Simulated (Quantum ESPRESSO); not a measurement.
# Simulated XPS, UPS and emission spectra of TlBr, part 7 of 17

Aim: the valence spectrum of TlBr from He I to hard X-rays, and which orbitals make each feature.

Quantum ESPRESSO 7.5; DFT, PBE, plane waves, ultrasoft GBRV pseudopotentials, scalar-relativistic (the session's first sound run).

So far. Step 5 (The base run: bands): On this path the gap is direct, 1.86 eV, with the valence top at X and the conduction bottom at X. Step 6 (With spin–orbit coupling: self-consistent run): The run ends at a pressure of 1.04 GPa.

### Step 8. Projected DOS and spectra

Level of this step: DFT, PBE, plane waves, norm-conserving PseudoDojo pseudopotentials, with spin-orbit coupling (Quantum ESPRESSO).

projwfc.x splits the states by atom and shell, which the spectra need, since each shell has its own cross section.

projwfc.in

```
&projwfc
  prefix = 'pes'
  outdir = './tmp'
  filpdos = 'pes'
  ngauss = 0
  degauss = 0.00588
  DeltaE = 0.05
  Emin = -30.22
  Emax = 17.78
/
```

The run is started by

```bash
$ OMP_NUM_THREADS=1 mpirun -n 4 projwfc.x -nk 4 -in projwfc.in > projwfc.out
```

What it wrote:

```text
[banner, memory and clock lines left out]
Program PROJWFC v.7.5 starts

          URL

     ./tmp/pes.save/

     IMPORTANT: XC functional enforced from input :
     Exchange-correlation= PBE
                           (   1   4   3   4   0   0   0)
     Any further DFT definition will be discarded
     Please, verify this is what you really want

     G-vector sticks info

     Gaussian broadening (read from input): ngauss,degauss=   0    0.005880

     Calling projwave ....

  Problem Sizes
  natomwfc =           26
  nbnd     =           36
  nkstot   =           56
  npwx     =         3548
  nkb      =           68

     Atomic states used for projection
     (read from pseudopotential files):

     state #   1: atom   1 (Tl ), wfc  1 (l=2 j=2.5 m_j=-2.5)
     state #   2: atom   1 (Tl ), wfc  1 (l=2 j=2.5 m_j=-1.5)
     state #   3: atom   1 (Tl ), wfc  1 (l=2 j=2.5 m_j=-0.5)
     state #   4: atom   1 (Tl ), wfc  1 (l=2 j=2.5 m_j= 0.5)
     state #   5: atom   1 (Tl ), wfc  1 (l=2 j=2.5 m_j= 1.5)
     state #   6: atom   1 (Tl ), wfc  1 (l=2 j=2.5 m_j= 2.5)
     state #   7: atom   1 (Tl ), wfc  2 (l=2 j=1.5 m_j=-1.5)
     state #   8: atom   1 (Tl ), wfc  2 (l=2 j=1.5 m_j=-0.5)
     state #   9: atom   1 (Tl ), wfc  2 (l=2 j=1.5 m_j= 0.5)
     state #  10: atom   1 (Tl ), wfc  2 (l=2 j=1.5 m_j= 1.5)
     state #  11: atom   1 (Tl ), wfc  3 (l=0 j=0.5 m_j=-0.5)
     state #  12: atom   1 (Tl ), wfc  3 (l=0 j=0.5 m_j= 0.5)
     state #  13: atom   1 (Tl ), wfc  4 (l=1 j=1.5 m_j=-1.5)
     state #  14: atom   1 (Tl ), wfc  4 (l=1 j=1.5 m_j=-0.5)
     state #  15: atom   1 (Tl ), wfc  4 (l=1 j=1.5 m_j= 0.5)
     state #  16: atom   1 (Tl ), wfc  4 (l=1 j=1.5 m_j= 1.5)
     state #  17: atom   1 (Tl ), wfc  5 (l=1 j=0.5 m_j=-0.5)
     state #  18: atom   1 (Tl ), wfc  5 (l=1 j=0.5 m_j= 0.5)
     state #  19: atom   2 (Br ), wfc  1 (l=0 j=0.5 m_j=-0.5)
     state #  20: atom   2 (Br ), wfc  1 (l=0 j=0.5 m_j= 0.5)
     state #  21: atom   2 (Br ), wfc  2 (l=1 j=1.5 m_j=-1.5)
     state #  22: atom   2 (Br ), wfc  2 (l=1 j=1.5 m_j=-0.5)
     state #  23: atom   2 (Br ), wfc  2 (l=1 j=1.5 m_j= 0.5)
     state #  24: atom   2 (Br ), wfc  2 (l=1 j=1.5 m_j= 1.5)
     state #  25: atom   2 (Br ), wfc  3 (l=1 j=0.5 m_j=-0.5)
     state #  26: atom   2 (Br ), wfc  3 (l=1 j=0.5 m_j= 0.5)

 k =   0.0000000000  0.0000000000  0.0000000000
==== e(   1) =    -8.43145 eV ====
     psi = 0.461*[#  19]+0.461*[#  20]+0.039*[#  11]+0.039*[#  12]
    |psi|^2 = 1.000
==== e(   2) =    -8.43145 eV ====
     psi = 0.461*[#  19]+0.461*[#  20]+0.039*[#  11]+0.039*[#  12]
    |psi|^2 = 1.000
==== e(   3) =    -5.93636 eV ====
     psi = 0.250*[#   7]+0.250*[#   8]+0.250*[#   9]+0.250*[#  10]
    |psi|^2 = 1.000
==== e(   4) =    -5.93636 eV ====
     psi = 0.250*[#   7]+0.250*[#   8]+0.250*[#   9]+0.250*[#  10]
    |psi|^2 = 1.000
==== e(   5) =    -5.93636 eV ====
     psi = 0.250*[#   7]+0.250*[#   8]+0.250*[#   9]+0.250*[#  10]
    |psi|^2 = 1.000
==== e(   6) =    -5.93636 eV ====
     psi = 0.250*[#   7]+0.250*[#   8]+0.250*[#   9]+0.250*[#  10]
    |psi|^2 = 1.000
==== e(   7) =    -3.78783 eV ====
     psi = 0.250*[#   3]+0.250*[#   4]+0.208*[#   1]+0.208*[#   6]+0.042*[#   2]
          +0.042*[#   5]
    |psi|^2 = 1.000
==== e(   8) =    -3.78783 eV ====
     psi = 0.250*[#   3]+0.250*[#   4]+0.208*[#   1]+0.208*[#   6]+0.042*[#   2]
          +0.042*[#   5]
    |psi|^2 = 1.000
==== e(   9) =    -3.78783 eV ====
     psi = 0.250*[#   3]+0.250*[#   4]+0.208*[#   1]+0.208*[#   6]+0.042*[#   2]
          +0.042*[#   5]
    |psi|^2 = 1.000
==== e(  10) =    -3.78783 eV ====
     psi = 0.250*[#   3]+0.250*[#   4]+0.208*[#   1]+0.208*[#   6]+0.042*[#   2]
          +0.042*[#   5]
    |psi|^2 = 1.000
==== e(  11) =    -3.66852 eV ====
     psi = 0.417*[#   2]+0.417*[#   5]+0.083*[#   1]+0.083*[#   6]
    |psi|^2 = 1.000
==== e(  12) =    -3.66852 eV ====
     psi = 0.417*[#   2]+0.417*[#   5]+0.083*[#   1]+0.083*[#   6]
    |psi|^2 = 1.000
==== e(  13) =     0.70804 eV ====
     psi = 0.461*[#  11]+0.461*[#  12]+0.039*[#  19]+0.039*[#  20]
    |psi|^2 = 1.000
==== e(  14) =     0.70804 eV ====
     psi = 0.461*[#  11]+0.461*[#  12]+0.039*[#  19]+0.039*[#  20]
    |psi|^2 = 1.000
==== e(  15) =     3.62653 eV ====
     psi = 0.449*[#  25]+0.449*[#  26]+0.051*[#  17]+0.051*[#  18]
    |psi|^2 = 0.999
==== e(  16) =     3.62653 eV ====
     psi = 0.449*[#  25]+0.449*[#  26]+0.051*[#  17]+0.051*[#  18]
    |psi|^2 = 0.999
[...]
psi = 0.231*[#  21]+0.231*[#  22]+0.231*[#  23]+0.231*[#  24]+0.019*[#  13]
          +0.019*[#  14]+0.019*[#  15]+0.019*[#  16]
[...]
psi = 0.231*[#  21]+0.231*[#  22]+0.231*[#  23]+0.231*[#  24]+0.019*[#  13]
          +0.019*[#  14]+0.019*[#  15]+0.019*[#  16]
[...]
psi = 0.231*[#  21]+0.231*[#  22]+0.231*[#  23]+0.231*[#  24]+0.019*[#  13]
          +0.019*[#  14]+0.019*[#  15]+0.019*[#  16]
[...]
psi = 0.231*[#  21]+0.231*[#  22]+0.231*[#  23]+0.231*[#  24]+0.019*[#  13]
          +0.019*[#  14]+0.019*[#  15]+0.019*[#  16]
[...]
psi = 0.448*[#  17]+0.448*[#  18]+0.051*[#  25]+0.051*[#  26]
[...]
psi = 0.448*[#  17]+0.448*[#  18]+0.051*[#  25]+0.051*[#  26]
[...]
psi = 0.229*[#  13]+0.229*[#  14]+0.229*[#  15]+0.229*[#  16]+0.019*[#  21]
          +0.019*[#  22]+0.019*[#  23]+0.019*[#  24]
[...]
psi = 0.229*[#  13]+0.229*[#  14]+0.229*[#  15]+0.229*[#  16]+0.019*[#  21]
          +0.019*[#  22]+0.019*[#  23]+0.019*[#  24]
[...]
psi = 0.229*[#  13]+0.229*[#  14]+0.229*[#  15]+0.229*[#  16]+0.019*[#  21]
          +0.019*[#  22]+0.019*[#  23]+0.019*[#  24]
[...]
psi = 0.229*[#  13]+0.229*[#  14]+0.229*[#  15]+0.229*[#  16]+0.019*[#  21]
          +0.019*[#  22]+0.019*[#  23]+0.019*[#  24]
[...]
k =   0.0000000000  0.0000000000  0.1000000000
[...]
psi = 0.450*[#  19]+0.450*[#  20]+0.031*[#  11]+0.031*[#  12]+0.007*[#  13]
          +0.007*[#  14]+0.007*[#  15]+0.007*[#  16]+0.004*[#  17]+0.004*[#  18]

[...]
psi = 0.450*[#  19]+0.450*[#  20]+0.031*[#  11]+0.031*[#  12]+0.007*[#  13]
          +0.007*[#  14]+0.007*[#  15]+0.007*[#  16]+0.004*[#  17]+0.004*[#  18]

[...]
psi = 0.250*[#   7]+0.250*[#   8]+0.250*[#   9]+0.250*[#  10]
[...]
psi = 0.250*[#   7]+0.250*[#   8]+0.250*[#   9]+0.250*[#  10]
[...]
psi = 0.249*[#   3]+0.249*[#   4]+0.208*[#   1]+0.208*[#   6]+0.042*[#   2]
          +0.042*[#   5]
[...]
+0.003*[#  19]+0.003*[#  20]
[...]
+0.013*[#  14]+0.013*[#  15]+0.013*[#  16]
[...]
+0.013*[#  14]+0.013*[#  15]+0.013*[#  16]
[...]
+0.007*[#  19]+0.007*[#  20]+0.003*[#  17]+0.003*[#  18]
[...]
+0.007*[#  19]+0.007*[#  20]+0.003*[#  17]+0.003*[#  18]
[...]
+0.013*[#  22]+0.013*[#  23]+0.013*[#  24]
[...]
+0.013*[#  22]+0.013*[#  23]+0.013*[#  24]
[...]
psi = 0.004*[#  17]+0.004*[#  18]
[...]
psi = 0.004*[#  17]+0.004*[#  18]
[...]
k =   0.0000000000  0.0000000000  0.3000000000
[...]
+0.002*[#  19]+0.002*[#  20]
[...]
+0.002*[#  19]+0.002*[#  20]
[...]
k =   0.0000000000  0.0000000000  0.4000000000
[...]
+0.002*[#   3]+0.002*[#   4]+0.002*[#   1]+0.002*[#   6]
[...]
+0.002*[#   3]+0.002*[#   4]+0.002*[#   1]+0.002*[#   6]
[...]
k =   0.0000000000  0.0000000000 -0.5000000000
[...]
+0.002*[#   1]+0.002*[#   6]
[...]
+0.002*[#   1]+0.002*[#   6]
[...]
k =   0.0000000000  0.1000000000  0.1000000000
[...]
+0.004*[#  15]+0.004*[#  16]+0.003*[#  11]+0.003*[#  12]
[...]
+0.004*[#  15]+0.004*[#  16]+0.003*[#  11]+0.003*[#  12]
[...]
+0.002*[#  17]+0.002*[#  18]+0.001*[#  11]+0.001*[#  12]
[...]
+0.002*[#  17]+0.002*[#  18]+0.001*[#  11]+0.001*[#  12]
[...]
+0.007*[#  19]+0.007*[#  20]
[...]
+0.007*[#  19]+0.007*[#  20]
[...]
+0.002*[#  11]+0.002*[#  12]+0.001*[#  25]+0.001*[#  26]
[...]
+0.002*[#  11]+0.002*[#  12]+0.001*[#  25]+0.001*[#  26]
[...]
+0.003*[#  23]+0.003*[#  24]
[...]
+0.003*[#  23]+0.003*[#  24]
[...]
k =   0.0000000000  0.1000000000  0.2000000000
[...]
+0.003*[#  11]+0.003*[#  12]+0.003*[#  17]+0.003*[#  18]
[...]
+0.003*[#  11]+0.003*[#  12]+0.003*[#  17]+0.003*[#  18]
[...]
+0.001*[#  11]+0.001*[#  12]
[...]
+0.001*[#  11]+0.001*[#  12]
[...]
k =   0.0000000000  0.1000000000  0.3000000000
[...]
k =   0.0000000000  0.1000000000  0.4000000000
[...]
k =   0.0000000000  0.1000000000 -0.5000000000
[...]
k =   0.0000000000  0.2000000000  0.2000000000
[...]
k =   0.0000000000  0.2000000000  0.3000000000
[...]
k =   0.0000000000  0.2000000000  0.4000000000
[...]
psi = 0.163*[#  17]+0.163*[#  18]+0.120*[#  13]+0.12
[... cut ...]
  4) =    -5.92598 eV ====
[...]
psi = 0.001*[#  13]+0.001*[#  14]+0.001*[#  15]+0.001*[#  16]
[...]
psi = 0.001*[#  13]+0.001*[#  14]+0.001*[#  15]+0.001*[#  16]
[...]
k =   0.2000000000  0.4000000000 -0.5000000000
[...]
+0.002*[#  17]+0.002*[#  18]+0.002*[#   2]+0.002*[#   5]
[...]
+0.002*[#  17]+0.002*[#  18]+0.002*[#   2]+0.002*[#   5]
[...]
psi = 0.249*[#   7]+0.249*[#   8]+0.249*[#   9]+0.249*[#  10]
[...]
psi = 0.249*[#   7]+0.249*[#   8]+0.249*[#   9]+0.249*[#  10]
[...]
+0.050*[#   5]+0.002*[#  19]+0.002*[#  20]
[...]
+0.050*[#   5]+0.002*[#  19]+0.002*[#  20]
[...]
+0.022*[#  15]+0.022*[#  16]+0.019*[#  17]+0.019*[#  18]
[...]
+0.022*[#  15]+0.022*[#  16]+0.019*[#  17]+0.019*[#  18]
[...]
+0.002*[#  20]+0.001*[#   2]+0.001*[#   5]
[...]
+0.002*[#  20]+0.001*[#   2]+0.001*[#   5]
[...]
+0.017*[#  13]+0.017*[#  14]+0.017*[#  15]+0.017*[#  16]
[...]
+0.017*[#  13]+0.017*[#  14]+0.017*[#  15]+0.017*[#  16]
[...]
+0.001*[#  11]+0.001*[#  12]
[...]
+0.001*[#  20]
[...]
+0.001*[#  20]
[...]
+0.003*[#  19]+0.003*[#  20]
[...]
+0.003*[#  19]+0.003*[#  20]
[...]
+0.011*[#  21]+0.011*[#  22]+0.011*[#  23]+0.011*[#  24]
[...]
+0.011*[#  21]+0.011*[#  22]+0.011*[#  23]+0.011*[#  24]
[...]
psi = 0.001*[#  13]+0.001*[#  14]+0.001*[#  15]+0.001*[#  16]
[...]
psi = 0.001*[#  13]+0.001*[#  14]+0.001*[#  15]+0.001*[#  16]
[...]
+0.001*[#  25]+0.001*[#  26]
[...]
+0.001*[#  25]+0.001*[#  26]
[...]
+0.003*[#  18]
[...]
+0.003*[#  18]
[...]
k =   0.2000000000 -0.5000000000 -0.5000000000
[...]
psi = 0.249*[#   7]+0.249*[#   8]+0.249*[#   9]+0.249*[#  10]
[...]
psi = 0.249*[#   7]+0.249*[#   8]+0.249*[#   9]+0.249*[#  10]
[...]
+0.007*[#  20]
[...]
+0.007*[#  20]
[...]
+0.003*[#  26]+0.002*[#  19]+0.002*[#  20]+0.001*[#   3]+0.001*[#   4]

[...]
+0.041*[#   5]
[...]
+0.041*[#   5]
[...]
+0.043*[#   5]+0.002*[#  19]+0.002*[#  20]
[...]
+0.043*[#   5]+0.002*[#  19]+0.002*[#  20]
[...]
+0.008*[#  14]+0.008*[#  15]+0.008*[#  16]
[...]
+0.008*[#  14]+0.008*[#  15]+0.008*[#  16]
    |psi|^2 = 0.997
==== e(  15) =     2.58455 eV ====
     psi = 0.305*[#  25]+0.305*[#  26]+0.054*[#  13]+0.054*[#  14]+0.054*[#  15]
          +0.054*[#  16]+0.042*[#  21]+0.042*[#  22]+0.042*[#  23]+0.042*[#  24]
          +0.002*[#   2]+0.002*[#   5]
    |psi|^2 = 0.999
==== e(  16) =     2.58455 eV ====
     psi = 0.305*[#  25]+0.305*[#  26]+0.054*[#  13]+0.054*[#  14]+0.054*[#  15]
          +0.054*[#  16]+0.042*[#  21]+0.042*[#  22]+0.042*[#  23]+0.042*[#  24]
          +0.002*[#   2]+0.002*[#   5]
    |psi|^2 = 0.999
==== e(  17) =     2.70542 eV ====
     psi = 0.183*[#  21]+0.183*[#  22]+0.183*[#  23]+0.183*[#  24]+0.090*[#  17]
          +0.090*[#  18]+0.021*[#  13]+0.021*[#  14]+0.021*[#  15]+0.021*[#  16]

    |psi|^2 = 0.999
==== e(  18) =     2.70542 eV ====
     psi = 0.183*[#  21]+0.183*[#  22]+0.183*[#  23]+0.183*[#  24]+0.090*[#  17]
          +0.090*[#  18]+0.021*[#  13]+0.021*[#  14]+0.021*[#  15]+0.021*[#  16]

    |psi|^2 = 0.999
==== e(  19) =     4.13062 eV ====
     psi = 0.185*[#  21]+0.185*[#  22]+0.185*[#  23]+0.185*[#  24]+0.121*[#  25]
          +0.121*[#  26]+0.001*[#  13]+0.001*[#  14]+0.001*[#  15]+0.001*[#  16]

    |psi|^2 = 0.993
==== e(  20) =     4.13062 eV ====
     psi = 0.185*[#  21]+0.185*[#  22]+0.185*[#  23]+0.185*[#  24]+0.121*[#  25]
          +0.121*[#  26]+0.001*[#  13]+0.001*[#  14]+0.001*[#  15]+0.001*[#  16]

    |psi|^2 = 0.993
==== e(  21) =     8.50528 eV ====
     psi = 0.354*[#  17]+0.354*[#  18]+0.055*[#  21]+0.055*[#  22]+0.055*[#  23]
          +0.055*[#  24]+0.007*[#  13]+0.007*[#  14]+0.007*[#  15]+0.007*[#  16]
          +0.003*[#  11]+0.003*[#  12]
    |psi|^2 = 0.962
==== e(  22) =     8.50528 eV ====
     psi = 0.354*[#  17]+0.354*[#  18]+0.055*[#  21]+0.055*[#  22]+0.055*[#  23]
          +0.055*[#  24]+0.007*[#  13]+0.007*[#  14]+0.007*[#
```

Elapsed: 1.4 s, on 4 MPI ranks of Arm Neoverse V1, shared host.

This step gave:

- gap from the DOS mesh: 1.252 eV
- share of occupied states in no projected shell: 0.0017 of the occupied states in the window

Maxima picked by a test of local sharpness, so broad peaks and shoulders can be missing; peaks within 0.45 eV of a curve's cut are left out. Valence peaks, by row:

```tsv
photon energy (eV)	binding energy (eV)	height (% of the maximum within 13 eV)	main shell	its share (%)
21.2	4.935	14.09	Br 4p	77.46
21.2	1.085	100	Br 4p	98.39
40.8	11.28	59.25	Tl 5d	99.96
40.8	9.085	100	Tl 5d	99.98
1487	13.38	11.7	Br 4s	61.75
1487	11.28	59.69	Tl 5d	98.93
1487	9.085	100	Tl 5d	99.69
1487	4.985	5.749	Tl 6s	37.56
1487	1.135	16.59	Br 4p	90.9
2984	13.38	12.49	Br 4s	63.85
2984	11.28	59.75	Tl 5d	98.83
2984	9.085	100	Tl 5d	99.68
2984	4.935	6.226	Tl 6s	46.6
2984	1.135	13.99	Br 4p	87.28
5950	13.43	15.49	Br 4s	71.29
5950	11.28	59.94	Tl 5d	98.42
5950	9.085	100	Tl 5d	99.59
5950	4.935	8.348	Tl 6s	59.26
5950	1.135	13.47	Br 4p	81.3
```

Spectra as before, but with a recipe of its own (widths, and in some runs the light), which changes peak heights and what is resolved: Gaussian 0.45 eV, Lorentzian 0.05 eV plus 0.08 times the binding energy, unpolarised light, analyser at 45°, Fermi edge at 300 K; some photon energies differ too.

Side by side:

```tsv
quantity	this run	base run	difference
gap from the DOS mesh (eV)	1.252	1.863	-0.611
```

One result that differs is the gap from the DOS mesh, 1.25 eV against 1.86 eV.

[end of part 7 of 17]

[Logs are printed without paths, hosts, clocks, repeated set-up lines and the standing remarks that a program may print on its own settings, such as how far it seeks lower states.]

[Hosts, paths, dates, database ids (printed as entryN), source tags and the programs' standing remarks are cut or masked in the printed files.]

[Maps of the electrostatic potential energy from the unnamed code leave out the sawtooth potential of an applied field or a dipole correction, so their vacuum need not be flat; work functions include it.]

[Peak lists hold at most the 14 tallest peaks of each spectrum; further lines can be left out.]
